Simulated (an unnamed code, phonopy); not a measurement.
# Quasi-harmonic thermodynamics of CaS (Oldhamite, Fm-3m), part 3 of 3

Aim: the lattice, expansion, heat capacity and bulk modulus of CaS (Oldhamite) as it warms.

Experimental results on record:
- heat capacity C_P per formula unit 47.4 J/mol/K near room temperature (given in “High-Throughput Prediction of Finite-Temperature Properties using the Quasi-Harmonic Approximation”, 2016, arXiv:1603.06924)

unnamed code; DFT RPBE, scalar-relativistic, plane waves, PAW.

So far, principal linear expansion coefficients at 298 K (× 1e-6/K): step 6 (phonons on strained cells, q-mesh 2×2×2) 17.7. Also isothermal bulk modulus at 298 K (GPa): step 6 47.5. The relaxed cell has a = 5.787 Å (conventional setting).

The database entry behind the starting cell differs from later determinations by our own check (0.1 to 0.3 % short, probably kX units), so it need not match the best structure at ambient conditions.

## Step 8: The quasi-harmonic study, q-mesh 4×4×4

The study relaxes the crystal at several strains, solves the phonons on some of them and minimises the free energy at each temperature (static energy, vibrations, the electrons in a metal, and PV under a set pressure); the q-mesh sets how far the force constants reach.

This step: DFT RPBE, scalar-relativistic, plane waves, PAW (unnamed code).

Contents of input.yaml:

```yaml
crystal:
  lattice:
    - [0.0, 2.8935591281, 2.8935591281]
    - [2.8935591281, 0.0, 2.8935591281]
    - [2.8935591281, 2.8935591281, 0.0]
  atoms:
    - { symbol: Ca, position: [0.0, 0.0, 0.0] }
    - { symbol: S, position: [0.5, 0.5, 0.5] }
kpoints:
  mp_grid: { grid: [8, 8, 8] }
hamiltonian:
  xc: rpbe
scf:
  occupations: { method: fixed }
output:
  eigenvalues: true
phonons:
  method: dfpt
  qmesh: [4, 4, 4]
  temperatures: { t_max: 800.0, t_step: 50 }
  thermal_expansion: {}
```

Started as:

```
$ dft run input.yaml --threads 2 --pin off --max-ram 5120MiB --backend cpu --events-out ev --progress --plain --runs-dir out
```

Numbers of over 12 decimals in the logs are rounded to 6 here.

Log:

```text
[...]
Crystal: 2 atoms, lattice volume = 48.454 Å³
Basis set: ecut = 487.2 eV, 1243 PW (Γ), exchange–correlation on 60×60×60 points (8 copies of the dense FFT grid, shifted against one another)
Bands: 12, of which v1, the nominal top of the filled ones, is band 8 counted from 1 (7 counted from 0)
Symmetry: 48 space group operations
[...]
k-points: 29 of 512
[...]
SCF iter   1: F=—  HF=-2730.997364 eV  |F-HF|=—  |Δ(HF+E_count)|=         —  Δρ=2.38e-3  dr2=2.91e-3  ethr=1.77e-3  ⟨swp⟩=4.4  Hψ=1963  notcnv=0  defer=19
[...]
SCF iter   8: F=-2730.997261 eV  HF=-2730.997261 eV  |F-HF|=1.59e-11  |Δ(HF+E_count)|=  3.23e-11  Δρ=1.50e-7  dr2=1.80e-11  ethr=1.00e-12  ⟨swp⟩=7.3  Hψ=2120  notcnv=0
SCF 1 converged in 8 iterations: F = -2730.997261 eV  dr2 = 1.80e-11
[...]
relax step   1: F+E_penalty+E_count = -2730.99726088 eV  Δ(F+E_penalty+E_count) = +0.000e0 eV  max|allowed force component| = 5.686e-30 eV/Å  Δτ_max = 0.0000 Å  (8 SCF iters, accepted)
SCF converged after 8 iterations
Free energy (F): -2730.997261 eV
[...]
Internal energy: -2730.997261 eV  (E = F + TS)
E sigma→0 (E₀):  -2730.997261 eV
Fermi energy:    5.591264 eV
[...]
--- Stress (GPa, compression-positive) ---
       -0.003216       0.000000       0.000000
        0.000000      -0.003216      -0.000000
       -0.000000       0.000000      -0.003216
  P = ⅓ Tr σ = -0.0032 GPa (-0.032 kbar)
--- Band table (eV; the first three rows and the last of 29) ---
  k-point 0: bands = [... 4 lower, -5.5572, 5.5913, 5.5913, 5.5913, 9.6494, 9.8565, 9.8565, 9.8565]
  k-point 1: bands = [... 4 lower, -5.4637, 4.9823, 5.3929, 5.3929, 9.8193, 10.0666, 10.0666, 10.4113]
  k-point 2: bands = [... 4 lower, -5.2272, 3.9003, 4.9950, 4.9950, 9.9493, 10.6007, 10.6007, 11.6623]
  k-point 28: bands = [... 4 lower, -4.8996, 3.9304, 3.9304, 4.1663, 10.4558, 10.4558, 11.5206, 11.8571]
── thermal expansion: 3 new cells, 3 in all ──
thermal expansion: relaxation of cell 2
thermal expansion: relaxation of cell 3
── thermal expansion: 2 new cells, 5 in all ──
thermal expansion: relaxation of cell 4
thermal expansion: lower-state search of cell 4
thermal expansion: phonons of cell 4
thermal expansion: relaxation of cell 5
thermal expansion: phonons of cell 5
── thermal expansion: 6 new cells, 11 in all ──
thermal expansion: relaxation of cell 6
thermal expansion: relaxation of cell 7
thermal expansion: relaxation of cell 8
thermal expansion: relaxation of cell 9
thermal expansion: relaxation of cell 10
thermal expansion: relaxation of cell 11
thermal expansion: phonons of cell 6
thermal expansion: phonons of cell 7
thermal expansion: phonons of cell 8
--- Relaxed structure (1 steps of the walk, 1 accepted, 0 SCFs on fresh bases) ---
  F+E_penalty+E_count = -2730.99726088 eV   max|allowed force component| = 5.686e-30 eV/Å
  atoms:
    - { symbol: Ca, position: [0.0, 0.0, 0.0] }
    - { symbol: S, position: [0.5, 0.5, 0.5] }
--- Thermal expansion: 11 cells in 3 rounds, 0 GPa ---
  no lower state was reached at cell 4
  without vibrations: a 4.09203, b 4.09203, c 4.09203 Å, V 48.4507 Å³, B 51.59 GPa
  at 0 K: a 4.10158, b 4.10158, c 4.10158 Å, V 48.7908 Å³, B 50.58 GPa
  zero-point expansion: a +0.233, b +0.233, c +0.233, V +0.702 %
[...]
0.00    4.10158    4.10158    4.10158    48.7908 |    0.00    0.00    0.00    0.00 |   34.26 |     0.000     0.000 |    50.58    50.58
   100.00    4.10317    4.10317    4.10317    48.8477 |   10.31   10.31   10.31   30.93 |   45.73 |    29.537    29.396 |    50.08    50.32
   200.00    4.10880    4.10880    4.10880    49.0489 |   15.88   15.88   15.88   47.64 |   50.73 |    43.840    43.186 |    48.80    49.54
   298.15    4.11564    4.11564    4.11564    49.2943 |   17.81   17.81   17.81   53.42 |       - |    47.933    46.735 |    47.42    48.63
   350.00    4.11952    4.11952    4.11952    49.4337 |   18.49   18.49   18.49   55.46 |   54.55 |    49.084    47.588 |    46.66    48.12
   450.00    4.12737    4.12737    4.12737    49.7171 |   19.60   19.60   19.60   58.80 |   56.49 |    50.603    48.501 |    45.13    47.09
   550.00    4.13569    4.13569    4.13569    50.0182 |   20.65   20.65   20.65   61.96 |   58.31 |    51.739    48.969 |    43.54    46.00
   650.00    4.14447    4.14447    4.14447    50.3374 |   21.76   21.76   21.76   65.28 |   60.14 |    52.756    49.240 |    41.87    44.86
   750.00    4.15374    4.15374    4.15374    50.6761 |   22.98   22.98   22.98   68.93 |   62.04 |    53.773    49.409 |    40.12    43.67
   800.00    4.15858    4.15858    4.15858    50.8536 |   23.65   23.65   23.65   70.94 |   63.03 |    54.306    49.471 |    39.22    43.05
[...]
vibrations' free energy: its fit leaves 0.0003 meV an atom at the most
  the electrons' free energy at temperature is not in it: every band gap is over 0.83 eV
  free energies summed between the sampled wave vectors
[...]
the FFT grids of the static calculations differ: 30 × 30 × 30, 32 × 32 × 32
  band gaps on the cells' k-points are 2.526 to 2.724 eV
```

It took 15 min on 2 threads of Arm Neoverse V2, shared host; peak memory 1.1 GiB.

This step gave:

- volume expansion coefficient at 298 K: 53.42 1e-6/K
- C_P at 298 K: 23.97 J/mol-atom/K
- entropy at 298 K: 30.65 J/mol-atom/K
- isothermal bulk modulus at 298 K: 47.42 GPa
- Grüneisen parameter at 298 K: 1.609
- principal linear expansion coefficients at 298 K: 17.81, 17.81, 17.81 1e-6/K

Strained cells of the study; zero-point energy where phonons were solved; the pressures are stresses at a fixed cutoff and can carry an offset from the finite basis. Expansion cells, by row:

```csv
cell,|a| (Å),|b| (Å),|c| (Å),V (Å³/atom),E - E_lowest (meV/atom),"pressure, compression positive (GPa)",gap (eV),zero-point energy (meV/atom)
1,4.092,4.092,4.092,24.23,0,-0.007,2.586,-
2,4.125,4.125,4.125,24.81,2.203,-1.181,2.63,-
3,4.06,4.06,4.06,23.65,2.254,1.287,2.539,-
4,4.092,4.092,4.092,24.23,0,-0.014,2.587,34.03
5,4.113,4.113,4.113,24.6,0.887,-0.762,2.614,33.22
6,4.135,4.135,4.135,24.99,3.692,-1.51,2.642,32.36
7,4.156,4.156,4.156,25.38,8.185,-2.187,2.667,31.53
8,4.178,4.178,4.178,25.78,14.37,-2.822,2.691,30.7
9,4.052,4.052,4.052,23.52,3.518,1.626,2.526,-
10,4.072,4.072,4.072,23.87,0.859,0.781,2.557,-
11,4.211,4.211,4.211,26.4,27.12,-3.721,2.724,-
```

Quasi-harmonic; a, b, c are the run's own cell vectors. Expansion, by row:

```csv
T (K),a (Å),b (Å),c (Å),alpha (deg),beta (deg),gamma (deg),cell volume (Å³/cell),alpha_a (1e-6/K),alpha_b (1e-6/K),alpha_c (1e-6/K),alpha_V (1e-6/K),C_P (J/mol-atom/K),C_V (J/mol-atom/K),S (J/mol-atom/K),B_T (GPa),B_S (GPa),Grueneisen,extrapolation,fit error (1e-6/K)
0,4.102,4.102,4.102,60,60,60,48.79,0,0,0,0,0,0,0,50.58,50.58,-,0,0
50,4.102,4.102,4.102,60,60,60,48.8,3.13,3.13,3.13,9.4,4.956,4.953,1.704,50.51,50.55,1.409,0,0.01
100,4.103,4.103,4.103,60,60,60,48.85,10.31,10.31,10.31,30.93,14.77,14.7,8.437,50.08,50.32,1.55,0,0.02
150,4.106,4.106,4.106,60,60,60,48.94,14,14,14,41.99,19.6,19.41,15.46,49.47,49.96,1.577,0,0.03
200,4.109,4.109,4.109,60,60,60,49.05,15.88,15.88,15.88,47.64,21.92,21.59,21.46,48.8,49.54,1.59,0,0.02
250,4.112,4.112,4.112,60,60,60,49.17,17.02,17.02,17.02,51.06,23.2,22.73,26.5,48.11,49.09,1.6,0,0.01
298.1,4.116,4.116,4.116,60,60,60,49.29,17.81,17.81,17.81,53.42,23.97,23.37,30.65,47.42,48.63,1.609,0,0.03
300,4.116,4.116,4.116,60,60,60,49.3,17.83,17.83,17.83,53.5,23.99,23.39,30.8,47.39,48.61,1.609,0,0.03
350,4.12,4.12,4.12,60,60,60,49.43,18.49,18.49,18.49,55.46,24.54,23.79,34.55,46.66,48.12,1.619,0,0.05
400,4.123,4.123,4.123,60,60,60,49.57,19.06,19.06,19.06,57.19,24.96,24.06,37.85,45.9,47.61,1.628,0,0.06
450,4.127,4.127,4.127,60,60,60,49.72,19.6,19.6,19.6,58.8,25.3,24.25,40.81,45.13,47.09,1.638,0,0.06
500,4.131,4.131,4.131,60,60,60,49.87,20.13,20.13,20.13,60.38,25.6,24.39,43.49,44.35,46.55,1.649,0,0.05
550,4.136,4.136,4.136,60,60,60,50.02,20.65,20.65,20.65,61.96,25.87,24.48,45.94,43.54,46,1.66,0,0.02
600,4.14,4.14,4.14,60,60,60,50.18,21.2,21.2,21.2,63.59,26.13,24.56,48.21,42.72,45.44,1.671,0,0.05
650,4.144,4.144,4.144,60,60,60,50.34,21.76,21.76,21.76,65.28,26.38,24.62,50.31,41.87,44.86,1.683,0,0.09
700,4.149,4.149,4.149,60,60,60,50.5,22.35,22.35,22.35,67.05,26.63,24.67,52.27,41.01,44.27,1.695,0,0.11
750,4.154,4.154,4.154,60,60,60,50.68,22.98,22.98,22.98,68.93,26.89,24.7,54.12,40.12,43.67,1.708,0,0.11
800,4.159,4.159,4.159,60,60,60,50.85,23.65,23.65,23.65,70.94,27.15,24.74,55.86,39.22,43.05,1.722,0,0.08
```

Table of expansion coefficient by temperature; values in 1e-6/K:

| temperature (K) | volume | principal 1 |
| --- | --- | --- |
| 0 | 0 | 0 |
| 50 | 9.4 | 3.13 |
| 100 | 30.9 | 10.3 |
| 150 | 42.0 | 14 |
| 200 | 47.6 | 15.9 |
| 250 | 51.1 | 17.0 |
| 298 | 53.4 | 17.8 |
| 300 | 53.5 | 17.8 |
| 350 | 55.5 | 18.5 |
| 400 | 57.2 | 19.1 |
| 450 | 58.8 | 19.6 |
| 500 | 60.4 | 20.1 |
| 550 | 62.0 | 20.6 |
| 600 | 63.6 | 21.2 |
| 650 | 65.3 | 21.8 |
| 700 | 67.0 | 22.4 |
| 750 | 68.9 | 23.0 |
| 800 | 70.9 | 23.6 |

Changing the q-mesh (2×2×2 → 4×4×4) takes the volume expansion at 298 K from 53.1 to 53.4 × 10⁻⁶/K and B_T from 47.5 to 47.4 GPa.

## Step 9: Free-energy fit

This step: DFT RPBE, scalar-relativistic, plane waves, PAW (phonopy 4.10.0).

This step gave:

```
volume expansion coefficient at 300 K : 53.42 1e-6/K
isothermal bulk modulus at 300 K      : 47.39 GPa
Grüneisen parameter at 300 K          : 1.607
```

Table of energy (each curve on its own zero) by volume; values in meV/atom:

```
volume (Å³/atom)  static  F at 0 K  F at 300 K  F at 800 K
          24.230       0      1.66        4.15        10.5
          24.595    0.89      1.74        3.08        6.45
          24.991    3.69      3.68        3.74        3.83
          25.380    8.18      7.35        6.09        2.89
          25.775    14.4      12.7        10.1        3.45
```

Phonopy-qha, vinet fit of F(V) at each temperature. Qha vinet, by row:

```
T (K)  fitted volume (Å³/atom)  alpha_V (1e-6/K)  B_T (GPa)  C_P (J/mol-atom/K)  Grueneisen
  100                    24.42             29.08      50.07               14.29       1.457
  150                    24.47             41.12      49.47               19.57       1.545
  200                    24.52             47.28       48.8                  22       1.578
  250                    24.59              50.9      48.11               23.28       1.595
  300                    24.65             53.42      47.39               24.06       1.607
  350                    24.72             55.41      46.66                24.6       1.618
  400                    24.79             57.16      45.91               25.01       1.628
  450                    24.86             58.79      45.14               25.34       1.638
  500                    24.93             60.37      44.35               25.63       1.649
  550                    25.01             61.97      43.54                25.9        1.66
  600                    25.09              63.6      42.72               26.15       1.671
  650                    25.17             65.29      41.88                26.4       1.683
  700                    25.25             67.07      41.01               26.65       1.696
  750                    25.34             68.95      40.13                26.9       1.709
```

Table of volume expansion coefficient by temperature; values in 1e-6/K:

```csv
temperature (K),"phonopy-qha, Vinet",unnamed code's own study
100,29.1,30.9
150,41.1,42.0
200,47.3,47.6
250,50.9,51.1
300,53.4,53.5
350,55.4,55.5
400,57.2,57.2
450,58.8,58.8
500,60.4,60.4
550,62.0,62.0
600,63.6,63.6
650,65.3,65.3
700,67.1,67.0
750,69.0,68.9
```

The fit gives a volume expansion of 53.4 × 10⁻⁶/K at 300 K, against 53.4 at 298 K from the study itself, whose static fit uses more cells.

## Step 10: Results

```
settings of these figures                        : RPBE, 487.2 eV, k 8×8×8, q 4×4×4
volume expansion coefficient at 298 K            : 53.42 1e-6/K
C_P at 298 K                                     : 23.97 J/mol-atom/K
entropy at 298 K                                 : 30.65 J/mol-atom/K
isothermal bulk modulus at 298 K                 : 47.42 GPa
Grüneisen parameter at 298 K                     : 1.609
volume at 298 K                                  : 24.65 Å³/atom
principal linear expansion coefficients at 298 K : 17.81, 17.81, 17.81 1e-6/K
```

In words: Near room temperature CaS (Oldhamite) expands by 53.4 × 10⁻⁶/K in volume by RPBE, with C_P = 24.0 J/(mol K) per mole of atoms and B_T = 47.4 GPa. C_P at room temperature is 96 % of the classical 3R an atom; C_V is 94 %, and the rest is expansion work. A measured heat capacity per formula unit near room temperature is 47.4 J/mol/K (arXiv:1603.06924); the calculated 47.9 J/mol/K differs by +1 %. Changing the q-mesh moves the volume expansion at 298 K between 53.1 and 53.4 × 10⁻⁶/K, while the CPU time spans a factor of 5.7. The PAW files were made for PBE and are used here under another functional, for which the program regenerates the frozen cores.

[Logs are printed without paths, hosts, clocks, repeated set-up lines and the standing remarks that a program may print on its own settings, such as how far it seeks lower states.]

[Hosts, paths, dates, database ids (printed as entryN), source tags and the programs' standing remarks are cut or masked in the printed files.]

[A step with changed settings may run another functional than the one named; its input shows which.]
